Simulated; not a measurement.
## Diamond (Fd-3m, 2 atoms a cell): the gap up the ladder of methods

What gap does each level of theory give for Diamond (Fd-3m, 2 atoms a cell), and in what time?

Method: density functionals, hybrids and G0W0, plane waves, PAW.

**What was measured.**

- Gap 5.47 eV: experimental band gap used as input; bulk crystal (quoted in “Enhanced Electron Emission Performance and Air‐Surface Stability in ScO‐Terminated Diamond for Thermionic Energy Converters”, 2024, pmc:11600692).

- Gap 5.5 eV: band gap, experimental literature value; bulk crystal (quoted in “Fermi level pinning by defects can explain the large reported carbon 1s binding energy variations in diamond”, 2019, arxiv:1902.02958).

This is a report of a sequence of runs, with most program output left out.

In doubt: masses and optical values from hybrid runs of this build are listed as unsure (step 9), which bears on the screening that GW takes from such a start.

## Step 1: The starting structure

It takes space group Fd-3m (No. 227, cubic). The conventional cell has a = 3.567 Å, b = 3.567 Å, c = 3.567 Å, α = 90.00°, β = 90.00°, γ = 90.00°. Nearest to C lie 4 C at 1.54 Å.

The cell and positions come from the Crystallography Open Database and are kept as given unless a step says otherwise.

The logs state that the PAW files were generated under PBE.

## Step 2: LDA on the 12×12×12 mesh

This step: DFT, LDA, plane waves, PAW; PAW set soft_1.

input.yaml reads:

```yaml
crystal:
  lattice:
    - [0.0, 1.78337, 1.78337]
    - [1.78337, 0.0, 1.78337]
    - [1.78337, 1.78337, 0.0]
  atoms:
    - { symbol: C, position: [0.0, 0.0, 0.0] }
    - { symbol: C, position: [0.25, 0.25, 0.25] }
kpoints:
  mp_grid: { grid: [12, 12, 12] }
  band_path:
    path:
      - [0.0, 0.0, 0.0]
      - [0.5, 0.0, 0.5]
      - [0.625, 0.25, 0.625]
      - [0.375, 0.375, 0.75]
      - [0.5, 0.5, 0.5]
      - [0.5, 0.25, 0.75]
      - [0.35, 0.0, 0.35]
    npoints: 1
hamiltonian:
  xc: lda
  pseudopotentials: { kind: paw, paw: { folder: soft_1 }, xc_functional: pbe }
scf:
  occupations: { method: fixed }
  n_extra_bands: 4
output:
  eigenvalues: true
  forces: true
  stress: true
  write_density: true
  write_potential: true
  elf: true
  volumetric_format: npy
```

The run is started by

```bash
dft run input.yaml --threads 3 --pin off --max-ram 92160MiB --backend cuda --events-out ev --progress --plain --runs-dir out --devices 1 --max-vram 13GiB
```

Wall time 9.5 s (1 × NVIDIA H100 80GB HBM3 (shared by 6 runs) with 3 threads of AMD EPYC 7R13 (Zen 3), shared host); peak memory 0.83 GiB.

This step gave:

```yaml
pressure: -13.20 GPa
gap: 4.109 eV
valence_top_at: Γ
conduction_bottom_at: k = (0.350, 0.000, 0.350)
least_direct_gap: 5.539 eV
```

Over mesh and listed points the gap is 4.109 eV, from k = Γ to k = (0.350, 0.000, 0.350). The least direct gap found is 5.539 eV, at k = Γ. On the 12×12×12 mesh alone the same run gives 4.129 eV, so that mesh misses an edge of LDA: 4.129 − 4.109 = +0.020 eV. The pressure in this cell is -13 GPa; the cell is kept.

## Step 3: PBE on the 12×12×12 mesh

Levels along a band path and on the mesh show where this functional puts the band edges.

This step: DFT, PBE, plane waves, PAW; PAW set soft_1.

input.yaml, the sections that differ from step 2:

```yaml
kpoints:
  mp_grid: { grid: [12, 12, 12] }
  band_path:
    path:
      - [[0.0, 0.0, 0.0], [0.5, 0.0, 0.5], [0.625, 0.25, 0.625]]
      - [[0.375, 0.375, 0.75], [0.0, 0.0, 0.0], [0.5, 0.5, 0.5], [0.5, 0.25, 0.75], [0.5, 0.0, 0.5]]
    npoints: 10
hamiltonian:
  xc: pbe
  pseudopotentials: { kind: paw, paw: { folder: soft_1 } }
scf:
  occupations: { method: fermi_dirac, width: 0.02 }
  n_extra_bands: 4
# crystal, output: as in step 2
```

Elapsed: 12 s, on 1 × NVIDIA H100 80GB HBM3 (shared by 6 runs) with 3 threads; peak memory 0.88 GiB.

Numbers from this step:

```yaml
pressure: 1.794 GPa
filled_bands: 4
gap: 4.141 eV
valence_top_at: Γ
conduction_bottom_at: k = (0.350, 0.000, 0.350)
least_direct_gap: 5.592 eV
```

Over mesh and path the gap is 4.141 eV, from k = Γ to k = (0.350, 0.000, 0.350). The least direct gap found is 5.592 eV, at k = Γ. On the 12×12×12 mesh alone the same run gives 4.160 eV, so that mesh misses an edge of PBE: 4.160 − 4.141 = +0.019 eV. PBE against LDA: 4.141 − 4.109 = +0.032 eV, with the same mesh, files and cutoff, and both edges at the same k points.

## Step 4: r2SCAN on the 12×12×12 mesh

r2SCAN is a meta-GGA: it depends on the kinetic-energy density as well as on the density and its gradient.

This step: DFT, r2SCAN, plane waves, PAW; PAW set soft_1.

input.yaml reads:

```yaml
crystal:
  lattice:
    - [0.0, 1.78337, 1.78337]
    - [1.78337, 0.0, 1.78337]
    - [1.78337, 1.78337, 0.0]
  atoms:
    - { symbol: C, position: [0.0, 0.0, 0.0] }
    - { symbol: C, position: [0.25, 0.25, 0.25] }
kpoints:
  mp_grid: { grid: [12, 12, 12] }
  band_path:
    path:
      - [0.0, 0.0, 0.0]
      - [0.5, 0.0, 0.5]
      - [0.625, 0.25, 0.625]
      - [0.375, 0.375, 0.75]
      - [0.5, 0.5, 0.5]
      - [0.5, 0.25, 0.75]
      - [0.35, 0.0, 0.35]
    npoints: 1
hamiltonian:
  xc: r2scan
  pseudopotentials: { kind: paw, paw: { folder: soft_1 } }
scf:
  occupations: { method: fixed }
  n_extra_bands: 4
output:
  eigenvalues: true
  forces: true
  stress: true
```

Elapsed: 12 s, on 1 × NVIDIA H100 80GB HBM3 (shared by 6 runs) with 3 threads; peak memory 0.88 GiB.

This step gave:

* pressure: -2.420 GPa
* gap: 4.351 eV
* valence top at: Γ
* conduction bottom at: k = (0.350, 0.000, 0.350)
* least direct gap: 5.878 eV

Over mesh and listed points the gap is 4.351 eV, from k = Γ to k = (0.350, 0.000, 0.350). The least direct gap found is 5.878 eV, at k = Γ. On the 12×12×12 mesh alone the same run gives 4.371 eV, so that mesh misses an edge of r2SCAN: 4.371 − 4.351 = +0.020 eV. r2SCAN against PBE: 4.351 − 4.141 = +0.210 eV. The runs also differ in plane-wave cutoff (420 eV and 500 eV), so how much of this comes from the functional alone is not known.

## Step 5: HSE06 on the 8×8×8 mesh

HSE06 mixes in a quarter of exact exchange at short range.

This step: DFT, HSE06, plane waves, PAW; PAW set soft_1.

Edit input.yaml of step 4 so:

```diff
@@ -9,3 +9,3 @@
 kpoints:
-  mp_grid: { grid: [12, 12, 12] }
+  mp_grid: { grid: [8, 8, 8] }
   band_path:
@@ -21,3 +21,3 @@
 hamiltonian:
-  xc: r2scan
+  xc: hse06
   pseudopotentials: { kind: paw, paw: { folder: soft_1 } }
@@ -28,3 +28 @@
   eigenvalues: true
-  forces: true
-  stress: true
```

Wall time 14 s (1 × NVIDIA H100 80GB HBM3 (shared by 6 runs) with 3 threads); peak memory 1 GiB; 9.8 s of CPU time.

This step gave:

| Property | Result |
| --- | --- |
| gap | 5.289 eV |
| valence top at | Γ |
| conduction bottom at | k = (0.000, 0.375, 0.375) |
| least direct gap | 6.976 eV |
| exact-exchange fraction | 0.25 |

Over mesh and listed points the gap is 5.289 eV, from k = Γ to k = (0.000, 0.375, 0.375). The least direct gap found is 6.976 eV, at k = Γ. HSE06 against PBE: 5.289 − 4.141 = +1.148 eV. The runs also differ in mesh (12×12×12 and 8×8×8), and the conduction bottom lies at another k point, so how much of this comes from the functional alone is not known.

## Step 6: PBE0 on the 8×8×8 mesh

PBE0 mixes in a quarter of exact exchange at all distances.

This step: DFT, PBE0, plane waves, PAW; PAW set soft_1.

Edit input.yaml of step 5 so:

```diff
@@ -21,3 +21,3 @@
 hamiltonian:
-  xc: hse06
+  xc: pbe0
   pseudopotentials: { kind: paw, paw: { folder: soft_1 } }
@@ -28 +28,5 @@
   eigenvalues: true
+  write_density: true
+  write_potential: true
+  elf: true
+  volumetric_format: npy
```

Elapsed: 30 s, on 1 × NVIDIA H100 80GB HBM3 (shared by 6 runs) with 3 threads; peak memory 1 GiB.

This step gave:

- gap: 6.037 eV
- valence top at: Γ
- conduction bottom at: k = (0.000, 0.375, 0.375)
- least direct gap: 7.701 eV
- exact-exchange fraction: 0.25

Over mesh and listed points the gap is 6.037 eV, from k = Γ to k = (0.000, 0.375, 0.375). The least direct gap found is 7.701 eV, at k = Γ. PBE0 against HSE06: 6.037 − 5.289 = +0.748 eV, with the same mesh, files and cutoff, and both edges at the same k points.

## Step 7: DDH-PBE0 on the 8×8×8 mesh

The input asks for a share of exact exchange of one over the crystal's ε∞, which the program works out first.

This step: DFT, dielectric-dependent PBE0 (fraction 1/eps_inf of PBE), plane waves, PAW; PAW set soft_1.

input.yaml, the sections that differ from step 6:

```yaml
crystal:
  lattice:
    - [0.0, 1.78337, 1.78337]
    - [1.78337, 0.0, 1.78337]
    - [1.78337, 1.78337, 0.0]
  atoms:
    - { symbol: C, position: [0.0, 0.0, 0.0] }
    - { symbol: C, position: [0.25, 0.25, 0.25] }
  host: atoms
hamiltonian:
  xc:
    exchange: pbe
    correlation: pbe
    exx: { coeff: inverse_dielectric }
  pseudopotentials: { kind: paw, paw: { folder: soft_1 } }
output:
  eigenvalues: true
# kpoints, scf: as in step 6
```

It took 26 s on 1 × NVIDIA H100 80GB HBM3 (shared by 6 runs) with 3 threads; peak memory 1.1 GiB.

This step gave:

```
gap                     : 5.432 eV
valence top at          : Γ
conduction bottom at    : k = (0.000, 0.375, 0.375)
least direct gap        : 7.026 eV
exact-exchange fraction : 0.1711
```

Over mesh and listed points the gap is 5.432 eV, from k = Γ to k = (0.000, 0.375, 0.375). The least direct gap found is 7.026 eV, at k = Γ. DDH-PBE0 against PBE0: 5.432 − 6.037 = −0.605 eV, with the same mesh, files and cutoff, and both edges at the same k points.

## Step 8: G0W0@PBE, 8×8×8 mesh, 72 empty bands, screening to 200 eV, PAW set soft_1 files

G0W0 replaces the xc potential by a self-energy built once from the orbitals of the start. Levels are corrected in the window of bands that the input names, at points of the mesh.

This step: G0W0 on PBE, plane waves, PAW; PAW set soft_1.

input.yaml reads:

```yaml
crystal:
  lattice:
    - [0.0, 1.78337, 1.78337]
    - [1.78337, 0.0, 1.78337]
    - [1.78337, 1.78337, 0.0]
  atoms:
    - { symbol: C, position: [0.0, 0.0, 0.0] }
    - { symbol: C, position: [0.25, 0.25, 0.25] }
kpoints:
  mp_grid: { grid: [8, 8, 8] }
hamiltonian:
  xc: pbe
  pseudopotentials: { kind: paw, paw: { folder: soft_1 } }
scf:
  occupations: { method: fixed }
gw:
  n_empty_bands: 72
  ecut_chi: 200.0
  qp_bands: [v2, c2]
  qp_kpoints: band_edges
  screening: { model: contour_deformation }
```

Elapsed: 17 s, on 1 × NVIDIA H100 80GB HBM3 (shared by 6 runs) with 3 threads; peak memory 0.96 GiB; 13 s of CPU time.

This step gave:

```
bands summed                                    : 76
RPA ε∞ on this mesh (eigenvalues)               : 5.608, 5.608, 5.608
plane waves in the screening matrix             : 65
G0W0 gap over the corrected points              : 5.472 eV
k of the valence top                            : 0, 0, 0
k of the conduction bottom                      : 0, 0.375, 0.375
starting gap on the mesh                        : 4.141 eV
Z at the valence top                            : 0.8276
Z at the conduction bottom                      : 0.8391
least direct G0W0 gap over the corrected points : 7.338 eV
```

Over 12 of 29 irreducible mesh points the G0W0 gap is 5.472 eV, from k = Γ to k = (0.000, 0.375, 0.375). The PBE gap of this run on the mesh is 4.141 eV. The two states that bound the G0W0 gap lie that far apart at the start, so the correction of the gap is 5.472 − 4.141 = +1.331 eV.

## Step 9: G0W0@HSE06, 8×8×8 mesh, 33 empty bands, screening to 120 eV, PAW set soft_1 files

This step: G0W0 on HSE06, plane waves, PAW; PAW set soft_1.

Edit input.yaml of step 8 so:

```diff
@@ -11,3 +11,3 @@
 hamiltonian:
-  xc: pbe
+  xc: hse06
   pseudopotentials: { kind: paw, paw: { folder: soft_1 } }
@@ -16,4 +16,4 @@
 gw:
-  n_empty_bands: 72
-  ecut_chi: 200.0
+  n_empty_bands: 33
+  ecut_chi: 120
   qp_bands: [v2, c2]
```

Elapsed: 33 s, on 1 × NVIDIA H100 80GB HBM3 (shared by 6 runs) with 3 threads; peak memory 1.1 GiB; 25 s of CPU time.

Numbers from this step:

| Quantity | Value |
| --- | --- |
| bands summed | 37 |
| RPA ε∞ on this mesh (eigenvalues) | 4.994, 4.994, 4.994 |
| plane waves in the screening matrix | 27 |
| G0W0 gap over the corrected points | 5.734 eV |
| k of the valence top | 0, 0, 0 |
| k of the conduction bottom | 0, 0.375, 0.375 |
| starting gap on the mesh | 5.289 eV |
| Z at the valence top | 0.8477 |
| Z at the conduction bottom | 0.8573 |
| least direct G0W0 gap over the corrected points | 7.695 eV |

Over 12 of 29 irreducible mesh points the G0W0 gap is 5.734 eV, from k = Γ to k = (0.000, 0.375, 0.375). The HSE06 gap of this run on the mesh is 5.289 eV. The two states that bound the G0W0 gap lie that far apart at the start, so the correction of the gap is 5.734 − 5.289 = +0.445 eV. G0W0@HSE06 against G0W0@PBE with 37 bands (a further run, in the table below): 5.734 − 5.330 = +0.404 eV, with the same mesh, files and cutoffs, and both edges at the same k points.

## Step 10: G0W0@LDA, 8×8×8 mesh, 33 empty bands, screening to 120 eV, PAW set soft_1 files

This step: G0W0 on LDA, plane waves, PAW; PAW set soft_1.

Edit input.yaml of step 9 so:

```diff
@@ -11,4 +11,4 @@
 hamiltonian:
-  xc: hse06
-  pseudopotentials: { kind: paw, paw: { folder: soft_1 } }
+  xc: lda
+  pseudopotentials: { kind: paw, paw: { folder: soft_1 }, xc_functional: pbe }
 scf:
```

The job ended after 14 s (1 × NVIDIA H100 80GB HBM3 (shared by 6 runs) with 3 threads; peak memory 0.92 GiB; 11 s of CPU time).

This step gave:

| Quantity | Value |
| --- | --- |
| bands summed | 37 |
| RPA ε∞ on this mesh (eigenvalues) | 5.801, 5.801, 5.801 |
| plane waves in the screening matrix | 27 |
| G0W0 gap over the corrected points | 5.300 eV |
| k of the valence top | 0, 0, 0 |
| k of the conduction bottom | 0, 0.375, 0.375 |
| starting gap on the mesh | 4.107 eV |
| Z at the valence top | 0.8287 |
| Z at the conduction bottom | 0.8398 |
| least direct G0W0 gap over the corrected points | 7.203 eV |

Over 12 of 29 irreducible mesh points the G0W0 gap is 5.300 eV, from k = Γ to k = (0.000, 0.375, 0.375). The LDA gap of this run on the mesh is 4.107 eV. The two states that bound the G0W0 gap lie that far apart at the start, so the correction of the gap is 5.300 − 4.107 = +1.193 eV. G0W0@LDA against G0W0@HSE06 with 37 bands: 5.300 − 5.734 = −0.434 eV, with the same mesh, files and cutoffs, and both edges at the same k points.

(Continued in part 2 of 2.)

[Paths, hosts, dates, memory and timing lines, banners, echoed tables and standing remarks are left out of the program output.]

[Logs are printed without paths, hosts, clocks, repeated set-up lines and the standing remarks that a program may print on its own settings, such as how far it seeks lower states.]

[Runs of the session that timed out or met a known fault of the program may be left out.]

[Cells called generated may have been cut or substituted from an entry of the Crystallography Open Database or the Materials Project.]

[Hosts, paths, dates, database ids (printed as entryN), source tags and the programs' standing remarks are cut or masked in the printed files.]

[Where an RPA ε∞ is given, it is that of the G0W0 mesh and is not shown converged in it. Names of k-points follow the symmetry that the program found, which can be lower than the space group named. Band edges on a path are those of the sampled points; other points can move an edge, and change direct to indirect where valleys lie close.]

[Hybrid gaps are those of their k-mesh and are not shown converged in it.]
